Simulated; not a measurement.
## Optical response of a layer of ZnH2SO (model structure)

A sheet has no bulk dielectric constant, so the results for ZnH2SO (model structure) are given per area. The structure is a model built here, which may or may not match a known phase.

Main program and level: unnamed code; DFT, PBE, plane-wave PAW, default files, scalar-relativistic, independent-particle optical response without local fields.

## 1. The structure

The cell holds 5 atoms: 1 Zn, 1 S, 1 O and 2 H. Cell: a = 3.584 Å, b = 3.584 Å, c = 32.568 Å, α = 90.0°, β = 90.0°, γ = 62.1°. The O of the upper face replaced by S in a single layer of ZnH2O2. Vacuum lies along c. The height across the vacuum is the one that the program set for its solve, not the one typed.

Coordinates:

```cif
data_structure
_symmetry_space_group_name_H-M 'P 1'
_symmetry_Int_Tables_number 1
_cell_length_a 3.5841
_cell_length_b 3.5841
_cell_length_c 32.5685
_cell_angle_alpha 90.000
_cell_angle_beta 90.000
_cell_angle_gamma 62.062
_cell_volume 369.62
loop_
_atom_site_label
_atom_site_type_symbol
_atom_site_fract_x
_atom_site_fract_y
_atom_site_fract_z
_atom_site_occupancy
Zn1 Zn 0.00000 0.00000 0.30622 1
S2 S 0.74067 0.64137 0.34316 1
O3 O 0.35863 0.25933 0.26928 1
H4 H 0.46455 0.12078 0.23891 1
H5 H 0.87922 0.53545 0.37352 1
```

## 2. Relaxation

The structure was built or cut out here, so it is relaxed before any spectrum is computed.

This step: DFT, PBE, plane-wave PAW, default files, scalar-relativistic, relaxation.

The input, input.yaml:

```yaml
crystal:
  lattice:
    - [3.58413765, 0.0, 0.0]
    - [1.6791978, 3.16643924, 0.0]
    - [0.0, 0.0, 19.94594595]
  atoms:
    - { symbol: Zn, position: [0.0, 0.0, 0.5] }
    - { symbol: S, position: [0.74066702, 0.64137302, 0.56031718] }
    - { symbol: O, position: [0.35862698, 0.25933298, 0.43968282] }
    - { symbol: H, position: [0.46454959, 0.12078159, 0.39009682] }
    - { symbol: H, position: [0.87921841, 0.53545041, 0.60990318] }
  periodic: [true, true, false]
kpoints:
  mp_grid: { grid: [8, 8, 1] }
scf:
  occupations: { method: fermi_dirac, width: 0.05 }
hamiltonian:
  xc: pbe
  pseudopotentials: { kind: paw }
output:
  forces: true
  stress: true
relax:
  f_tol: 0.02
  max_steps: 50
  cell: {}
```

Launch:

```console
dft run input.yaml --threads 4 --pin off --max-ram 8192MiB --backend cpu --events-out ev --progress --plain --runs-dir out
```

Numbers of over 12 decimals in the logs are rounded to 6 here.

What it wrote:

```text
Warning: crystal.periodic: the lattice vector that does not repeat stood 0.000° off the slab's normal, 19.946 Å along it as the deck builds it. The run solves the slab on a vector along the normal, 32.568 Å long, with every atom where it was (on the deck's vector they left 15.56 Å outside them, and the widest stretch free of ions among them is 1.20 Å). A fractional position that the run reports is one of the run's ce [...]
crystal.periodic: the lattice vector that does not repeat stood 0.000° off the slab's normal, 19.946 Å along it as the deck builds it. The run solves the slab on a vector along the normal, 32.568 Å long, with every atom where it was (on the deck's vector they left 15.56 Å outside them, and the widest stretch free of ions among them is 1.20 Å). A fractional position that the run reports is one of the run's cell, which [...]
Engine: dft, x86_64-unknown-linux-gnu
Pseudopotentials: kind: paw
Pseudopotential: Zn, paw, valence charge 12, recommended cutoff 420 eV (normal), Zn.paw
Pseudopotential: S, paw, valence charge 6, recommended cutoff 420 eV (normal), S.paw
Pseudopotential: O, paw, valence charge 6, recommended cutoff 420 eV (normal), O.paw
Pseudopotential: H, paw, valence charge 1, recommended cutoff 420 eV (normal), H.paw
Functional definition: PBE
  parameter kappa = 0.804
  parameter beta = 0.066725
  exchange = pbe_x(kappa = kappa, mu = beta*pi^2/3)
  correlation = pbe_c(beta = beta)
Crystal: 5 atoms, lattice volume = 369.618 Å³
Basis set: ecut = 420 eV, 7145 PW (Γ), exchange–correlation on 48×48×450 points (8 copies of the dense FFT grid, shifted against one another)
Bands: 18, of which v1, the nominal top of the filled ones, is band 13 counted from 1 (12 counted from 0)
Symmetry: 1 space group operations
Space group: P1 (ITA 1), of the structure as read, at distance tolerance 7.2e-5 Å
k-points: 34 of 64 (time reversal used)
Non-local potential: Zn, projectors of the file, l = 0: 2, l = 1: 2, l = 2: 3, l = 3: 1
Non-local potential: S, projectors of the file, l = 0: 2, l = 1: 2, l = 2: 2
Non-local potential: O, projectors of the file, l = 0: 2, l = 1: 2, l = 2: 1
Non-local potential: H, projectors of the file, l = 0: 2, l = 1: 1
PAW form: soft (Blöchl's): semilocal exchange-correlation on the pseudo side does not see the compensation charge
PAW one-centre angular grid: Zn, 590 points (default); XC on 64 Gauss nodes
PAW one-centre angular grid: S, 110 points (default); XC on 64 Gauss nodes
PAW one-centre angular grid: O, 110 points (default); XC on 64 Gauss nodes
PAW one-centre angular grid: H, 110 points (default); XC on 64 Gauss nodes
Initial density: superposition of atomic densities (neutral atoms: chi_scale 0, normalization atom), corrected by the library's trained network
Initial wavefunctions: pseudopotential atomic-orbital guess
Functional: x = pbe(κ = 0.804, μ = 0.219515), c = pbe(β = 0.066725)
SCF iter   1: F=—  HF=-4818.995818 eV  |F-HF|=—  |Δ(HF+E_count)|=         —  Δρ=1.21e-3  dr2=1.25e-2  ethr=1.77e-3  ⟨swp⟩=10.9  Hψ=5093  notcnv=0
preconditioner: auto → Resta (q_TF=auto, 1.753 Å⁻¹)  ε∞=1.7  [insulator: Δε(μ)=2.667 eV  Ē_g=11.444 eV  σ=0.050 eV  W_gap=1.00  n_scr=18 (ndim 8)  ℏωp=9.8 eV  f_vac=0.803  D(μ)=0.00/eV (n_scr^D=0)  ε∞_Penn≈1.7  vacuum switching on, ρ_ref=9.5e-3 e/Å³]
SCF iter   2: F=—  HF=-4818.993342 eV  |F-HF|=—  |Δ(HF+E_count)|=   2.48e-3  Δρ=6.06e-4  dr2=2.74e-3  ethr=4.81e-5  ⟨swp⟩=2.6  Hψ=1417  notcnv=0  defer=33
SCF iter   3: F=—  HF=-4818.993929 eV  |F-HF|=—  |Δ(HF+E_count)|=   5.87e-4  Δρ=2.91e-4  dr2=3.77e-4  ethr=1.05e-5  ⟨swp⟩=2.9  Hψ=1136  notcnv=0  defer=33
SCF iter   4: F=—  HF=-4818.993972 eV  |F-HF|=—  |Δ(HF+E_count)|=   4.30e-5  Δρ=1.64e-4  dr2=7.92e-5  ethr=1.45e-6  ⟨swp⟩=3.1  Hψ=1421  notcnv=0  defer=33
SCF iter   5: F=—  HF=-4818.993947 eV  |F-HF|=—  |Δ(HF+E_count)|=   2.48e-5  Δρ=4.13e-5  dr2=4.70e-6  ethr=3.05e-7  ⟨swp⟩=2.3  Hψ=1068  notcnv=0  defer=33
SCF iter   6: F=—  HF=-4818.993954 eV  |F-HF|=—  |Δ(HF+E_count)|=   6.88e-6  Δρ=8.01e-6  dr2=2.04e-7  ethr=1.81e-8  ⟨swp⟩=2.5  Hψ=1012  notcnv=0  defer=33
SCF iter   7: F=—  HF=-4818.993955 eV  |F-HF|=—  |Δ(HF+E_count)|=   6.63e-7  Δρ=8.58e-6  dr2=2.30e-7  ethr=3.85e-10  ⟨swp⟩=6.0  Hψ=2721  notcnv=0
SCF iter   8: F=-4818.993955 eV  HF=-4818.993955 eV  |F-HF|=7.32e-9  |Δ(HF+E_count)|=   8.08e-9  Δρ=1.72e-6  dr2=1.34e-8  ethr=3.85e-10  ⟨swp⟩=3.0  Hψ=2404  notcnv=0
SCF 1 converged in 8 iterations: F = -4818.993955 eV  dr2 = 1.34e-8
  greatest PAW one-centre occupation: 0.989 electrons in one spin orbital (limit 2), on the Zn atom at site 0 (counted from 0), in its partial waves of l = 2
relax step   1: F+E_penalty+E_count = -4818.99395500 eV  Δ(F+E_penalty+E_count) = +0.000e0 eV  max|allowed force component| = 1.188e1 eV/Å  Δτ_max = 0.0000 Å  P = +1.338 N/m  Ω = 369.618 Å³  fix = [c, alpha, beta]  reactions: c +0.000 N/m; alpha +0.000, beta +0.000 N/m/rad  (8 SCF iters, dr2 threshold 1.00e-7 eV, accepted)
Crystal: 5 atoms, lattice volume = 376.313 Å³
Basis set: ecut = 420 eV, 7301 PW (Γ), exchange–correlation on 48×48×450 points (8 copies of the dense FFT grid, shifted against one another)
Initial density: handed on by an earlier stage of this run
Initial wavefunctions: those handed on with the density
iter 1 solved again at ethr=1.79e-3 eV; its pass at ethr=3.10e-3 eV (dr2=4.65e-1 eV) is discarded
SCF iter   1: F=—  HF=-4820.561367 eV  |F-HF|=—  |Δ(HF+E_count)|=         —  Δρ=1.34e-2  dr2=4.80e-1  ethr=1.79e-3  ⟨swp⟩=1.0  Hψ=4318  notcnv=0
preconditioner: auto → Resta (q_TF=auto, 1.748 Å⁻¹)  ε∞=1.7  [insulator: Δε(μ)=2.569 eV  Ē_g=11.564 eV  σ=0.050 eV  W_gap=1.00  n_scr=18 (ndim 8)  ℏωp=9.8 eV  f_vac=0.815  D(μ)=0.00/eV (n_scr^D=0)  ε∞_Penn≈1.7  vacuum switching on, ρ_ref=9.7e-3 e/Å³]
SCF iter   2: F=—  HF=-4820.452059 eV  |F-HF|=—  |Δ(HF+E_count)|=   1.09e-1  Δρ=5.87e-3  dr2=5.04e-2  ethr=1.79e-3  ⟨swp⟩=3.2  Hψ=2053  notcnv=0  defer=21
SCF iter   3: F=—  HF=-4820.451419 eV  |F-HF|=—  |Δ(HF+E_count)|=   6.40e-4  Δρ=2.61e-3  dr2=1.60e-2  ethr=1.94e-4  ⟨swp⟩=4.1  Hψ=1474  notcnv=0  defer=32
SCF iter   4: F=—  HF=-4820.449472 eV  |F-HF|=—  |Δ(HF+E_count)|=   1.95e-3  Δρ=1.03e-3  dr2=3.22e-3  ethr=6.17e-5  ⟨swp⟩=2.3  Hψ=1223  notcnv=0  defer=30
SCF iter   5: F=—  HF=-4820.449166 eV  |F-HF|=—  |Δ(HF+E_count)|=   3.06e-4  Δρ=2.84e-4  dr2=1.78e-4  ethr=1.24e-5  ⟨swp⟩=2.4  Hψ=1142  notcnv=0  defer=30
SCF iter   6: F=—  HF=-4820.449136 eV  |F-HF|=—  |Δ(HF+E_count)|=   3.01e-5  Δρ=7.30e-5  dr2=1.66e-5  ethr=6.84e-7  ⟨swp⟩=2.1  Hψ=1028  notcnv=0  defer=30
[...]
relax step  18: F+E_penalty+E_count = -4821.47775611 eV  Δ(F+E_penalty+E_count) = -1.282e-3 eV  max|allowed force component| = 6.876e-3 eV/Å  Δτ_max = 0.0218 Å  P = -0.013 N/m  Ω = 424.884 Å³  energy of the carried Pulay correction = -1.211e-2 eV  fix = [c, alpha, beta]  reactions: c +0.000 N/m; alpha -0.000, beta -0.000 N/m/rad  (6 SCF iters, dr2 threshold 3.10e-7 eV, accepted)
relax step  19: F+E_penalty+E_count = -4821.51101335 eV  Δ(F+E_penalty+E_count) = -3.326e-2 eV  max|allowed force component| = 7.598e-3 eV/Å  Δτ_max = 0.0000 Å  P = +0.241 N/m  Ω = 424.884 Å³  fix = [c, alpha, beta]  reactions: c +0.000 N/m; alpha +0.000, beta +0.000 N/m/rad  stress off target by 5.57e-1 N/m on what of the cell is left free  SCF on the basis re-selected at this cell (its energy is not comparable with the rows above)  (9 SCF iters)
relax step  20: F+E_penalty+E_count = -4821.51772189 eV  Δ(F+E_penalty+E_count) = -6.709e-3 eV  max|allowed force component| = 7.541e-3 eV/Å  Δτ_max = 0.0271 Å  P = +0.149 N/m  Ω = 428.813 Å³  energy of the carried Pulay correction = -1.257e-3 eV  fix = [c, alpha, beta]  reactions: c +0.000 N/m; alpha +0.000, beta +0.000 N/m/rad  (6 SCF iters, dr2 threshold 3.75e-7 eV, accepted)
relax step  21: F+E_penalty+E_count = -4821.52035398 eV  Δ(F+E_penalty+E_count) = -2.632e-3 eV  max|allowed force component| = 7.615e-2 eV/Å  Δτ_max = 0.0542 Å  P = +0.029 N/m  Ω = 435.612 Å³  energy of the carried Pulay correction = -3.617e-3 eV  fix = [c, alpha, beta]  reactions: c -0.000 N/m; alpha -0.000, beta -0.000 N/m/rad  (7 SCF iters, dr2 threshold 1.57e-7 eV, accepted)
relax step  22: F+E_penalty+E_count = -4821.52100241 eV  Δ(F+E_penalty+E_count) = -6.484e-4 eV  max|allowed force component| = 9.996e-3 eV/Å  Δτ_max = 0.0068 Å  P = -0.030 N/m  Ω = 434.746 Å³  energy of the carried Pulay correction = -3.300e-3 eV  fix = [c, alpha, beta]  reactions: c -0.000 N/m; alpha +0.000, beta +0.000 N/m/rad  (5 SCF iters, dr2 threshold 3.62e-7 eV, accepted)
relax step  23: F+E_penalty+E_count = -4821.52709903 eV  Δ(F+E_penalty+E_count) = -6.097e-3 eV  max|allowed force component| = 1.093e-2 eV/Å  Δτ_max = 0.0000 Å  P = +0.008 N/m  Ω = 434.746 Å³  fix = [c, alpha, beta]  reactions: c -0.000 N/m; alpha -0.000, beta -0.000 N/m/rad  stress off target by 7.64e-2 N/m on what of the cell is left free  SCF on the basis re-selected at this cell (its energy is not comparable with the rows above)  (8 SCF iters)
relax step  24: F+E_penalty+E_count = -4821.52754665 eV  Δ(F+E_penalty+E_count) = -4.476e-4 eV  max|allowed force component| = 3.894e-3 eV/Å  Δτ_max = 0.0085 Å  P = +0.022 N/m  Ω = 434.581 Å³  energy of the carried Pulay correction = +5.371e-5 eV  fix = [c, alpha, beta]  reactions: c -0.000 N/m; alpha -0.000, beta -0.000 N/m/rad  (6 SCF iters, dr2 threshold 7.05e-9 eV, accepted)
relax step  25: F+E_penalty+E_count = -4821.52760714 eV  Δ(F+E_penalty+E_count) = -6.049e-5 eV  max|allowed force component| = 1.047e-2 eV/Å  Δτ_max = 0.0095 Å  P = +0.013 N/m  Ω = 434.841 Å³  energy of the carried Pulay correction = -2.195e-5 eV  fix = [c, alpha, beta]  reactions: c +0.000 N/m; alpha -0.000, beta -0.000 N/m/rad  (7 SCF iters, dr2 threshold 3.98e-9 eV, accepted)
iter 1 solved again at ethr=1.41e-6 eV; its pass at ethr=3.10e-3 eV (dr2=3.66e-4 eV) is discarded
SCF iter   1: F=—  HF=-4821.526271 eV  |F-HF|=—  |Δ(HF+E_count)|=         —  Δρ=5.60e-5  dr2=4.45e-7  ethr=1.41e-6  ⟨swp⟩=4.3  Hψ=6668  notcnv=0
eigensolver tolerance schedule: the retry pair's looser diagonalisation over-reported the residual by 821.69 of it (diagonalisation noise at 0.60 of the residual, at the tolerance the schedule requests for it); recorded, not acted on — ethr = c·dr2/N_el stays at c = 1.0e-1
preconditioner: auto → Resta (q_TF=auto, 1.706 Å⁻¹)  ε∞=1.6  [insulator: Δε(μ)=3.270 eV  Ē_g=11.713 eV  σ=0.050 eV  W_gap=1.00  n_scr=26 (ndim 8)  ℏωp=9.1 eV  f_vac=0.815  D(μ)=0.00/eV (n_scr^D=0)  ε∞_Penn≈1.6  vacuum switching on, ρ_ref=1.0e-2 e/Å³]
SCF iter   2: F=—  HF=-4821.527128 eV  |F-HF|=—  |Δ(HF+E_count)|=   8.57e-4  Δρ=2.80e-5  dr2=1.14e-7  ethr=1.71e-9  ⟨swp⟩=3.0  Hψ=1543  notcnv=0
SCF iter   3: F=—  HF=-4821.527691 eV  |F-HF|=—  |Δ(HF+E_count)|=   5.63e-4  Δρ=4.78e-6  dr2=7.30e-8  ethr=4.39e-10  ⟨swp⟩=2.5  Hψ=1234  notcnv=0
SCF iter   4: F=—  HF=-4821.527703 eV  |F-HF|=—  |Δ(HF+E_count)|=   1.19e-5  Δρ=5.85e-7  dr2=7.87e-10  ethr=2.81e-10  ⟨swp⟩=2.0  Hψ=1064  notcnv=0
SCF iter   5: F=—  HF=-4821.527704 eV  |F-HF|=—  |Δ(HF+E_count)|=   1.13e-6  Δρ=2.31e-7  dr2=1.51e-10  ethr=3.03e-12  ⟨swp⟩=2.8  Hψ=1147  notcnv=0
SCF iter   6: F=—  HF=-4821.527704 eV  |F-HF|=—  |Δ(HF+E_count)|=   1.96e-7  Δρ=1.11e-7  dr2=9.42e-11  ethr=1.00e-12  ⟨swp⟩=2.5  Hψ=1044  notcnv=0  defer=1
SCF iter   7: F=-4821.527704 eV  HF=-4821.527704 eV  |F-HF|=7.08e-10  |Δ(HF+E_count)|=   2.74e-8  Δρ=2.00e-8  dr2=1.55e-12  ethr=1.00e-12  ⟨swp⟩=6.0  Hψ=3738  notcnv=0
SCF 26 converged in 7 iterations: F = -4821.527704 eV  dr2 = 1.55e-12
relax step  26: F+E_penalty+E_count = -4821.52770445 eV  Δ(F+E_penalty+E_count) = -9.731e-5 eV  max|allowed force component| = 1.049e-2 eV/Å  Δτ_max = 0.0000 Å  P = +0.014 N/m  Ω = 434.841 Å³  fix = [c, alpha, beta]  reactions: c -0.000 N/m; alpha -0.000, beta -0.000 N/m/rad  stress off target by 2.63e-2 N/m on what of the cell is left free  SCF on the basis re-selected at this cell (its energy is not comparable with the rows above)  (7 SCF iters)
basis re-selected at this cell: Δ(F+E_penalty+E_count) = -9.731e-5 eV, ΔP = +0.001 N/m vs the last step (what re-selecting the basis moved, of the pressure what is left beyond the Pulay correction that the steps carried, after the strain that the cell walked since its last selection, with what the two solves' SCF thresholds leave and, on support functions, any second-order correction that the steps lacked; it is no m [...]
SCF converged after 7 iterations
Free energy (F): -4821.527704 eV
Harris-Foulkes:  -4821.527704 eV  (|F-HF|=7.08e-10)
Internal energy: -4821.527704 eV  (E = F + TS)
E sigma→0 (E₀):  -4821.527704 eV
Fermi energy:    -4.324369 eV
--- Per-component energies (eV) ---
  E_band       = -296.282178
  E_kinetic    = 438.872796
  E_local      = -34532.428301  (includes V_loc(G=0)·N_el)
  E_nonlocal   = 697.024030
  E_hartree    = 16898.990112
  E_xc         = -324.182202
  E_vxc        = -254.193227  (∫ρ·V_xc dr)
  E_paw        = -2590.204597  (= ΣΔE_a)
  E_vpaw       = -443.537457  (= ΣTr[D̂ρ^β])
  E_aug_tail   = -0.000272  (compensation charges beyond the density's cutoff)
  E_ewald      = 14590.400729
  E_smearing   = -0.000000  (= −TS)
  E_closure    = 0.000000  (closes the sum)
  Σ components = -4821.527704   (vs F -4821.527704, Δ=0.00e0)
--- Forces (eV/Å), atoms counted from 1 ---
  atom   1  Zn     0.00243918    -0.00182603    -0.00171321
  atom   2  S     -0.01048979     0.00041236    -0.00106524
  atom   3  O      0.00160467     0.00233615     0.00188113
  atom   4  H      0.00001060    -0.00054459     0.00073746
  atom   5  H      0.00643423    -0.00038013     0.00015935
  max |Σ_I F_I| component: 2.24e-6 eV/Å
--- 2D stress c σ (N/m, compression-positive) ---
        0.006652      -0.009561      -0.000000
       -0.009561       0.021683       0.000000
       -0.000000       0.000000       0.000000
  P = ½ c Tr σ = 0.0142 N/m
--- Relaxed structure (22 steps of the walk, 22 accepted, 4 SCFs on fresh bases) ---
  F+E_penalty+E_count = -4821.52770445 eV   max|allowed force component| = 1.049e-2 eV/Å   (the final SCF, on the basis selected at the relaxed cell)
  cell:  # Å, volume = 434.8411 Å³
    - [3.380253, -0.783639, 0]
    - [0.891364, 3.743235, 0]
    - [0, 0, 32.568492]
  atoms:
    - { symbol: Zn, position: [-0.165168, 0.157349, 0.302641] }
    - { symbol: S, position: [0.790417, 0.651523, 0.343710] }
    - { symbol: O, position: [0.333185, 0.153298, 0.271115] }
    - { symbol: H, position: [0.333518, -0.049983, 0.253403] }
    - { symbol: H, position: [1.151109, 0.644750, 0.360208] }
```

It took 97 s on 4 threads of Intel Xeon Platinum 8488C (Sapphire Rapids), shared host; peak memory 0.84 GiB.

With the open boundary the program solves in a cell lengthened to 32.6 Å along the normal; volumes below are of that cell.

Relaxation path (22 of 26):

```tsv
step	energy less that of the first step (eV)	largest force component (eV/Å)	volume (Å³)
1	0.0000	11.8828	369.62
2	-1.4552	3.8413	376.31
3	-1.7779	0.7003	377.04
5	-2.0340	0.6591	379.44
6	-2.1437	1.1775	382.04
7	-2.2498	0.6748	387.88
8	-2.3255	0.1497	391.90
9	-2.3449	0.1682	393.14
11	-2.3557	0.0369	395.64
12	-2.3559	0.0091	396.00
13*	-2.4208	0.0134	396.00
14	-2.4446	0.3520	404.03
15	-2.4740	0.2067	414.39
16	-2.4831	0.1196	424.24
18	-2.4838	0.0069	424.88
19*	-2.5171	0.0076	424.88
20	-2.5238	0.0075	428.81
21	-2.5264	0.0761	435.61
22	-2.5270	0.0100	434.75
24	-2.5336	0.0039	434.58
25	-2.5337	0.0105	434.84
26*	-2.5337	0.0105	434.84
```

Relaxation steps marked * repeat the geometry before them on a plane-wave basis chosen anew for their cell, so energy and pressure can jump there. Other such steps can lie between the rows shown.

```tsv
cell as run	before	after	change
a (Å)	3.584	3.470	-3.2 %
b (Å)	3.584	3.848	+7.4 %
γ (°)	62.06	89.66	+44.5 %
```

The atoms that moved most (Å, along periodic axes as changes of fractional coordinates times the final cell, across vacuum about the mean position):

```tsv
atom	dx	dy	dz	length
H5	1.016	0.196	-0.434	1.122
H4	-0.595	-0.537	0.472	0.930
Zn1	-0.418	0.718	-0.116	0.839
O3	-0.181	-0.377	0.060	0.422
S2	0.177	-0.001	0.018	0.178
```

The relaxation ends with a largest force component of 0.010 eV/Å.

[end of part 1 of 2]

[Logs are printed without paths, hosts, clocks, repeated set-up lines and the standing remarks that a program may print on its own settings, such as how far it seeks lower states.]

[Hosts, paths, dates, database ids (printed as entryN), source tags and the programs' standing remarks are cut or masked in the printed files.]
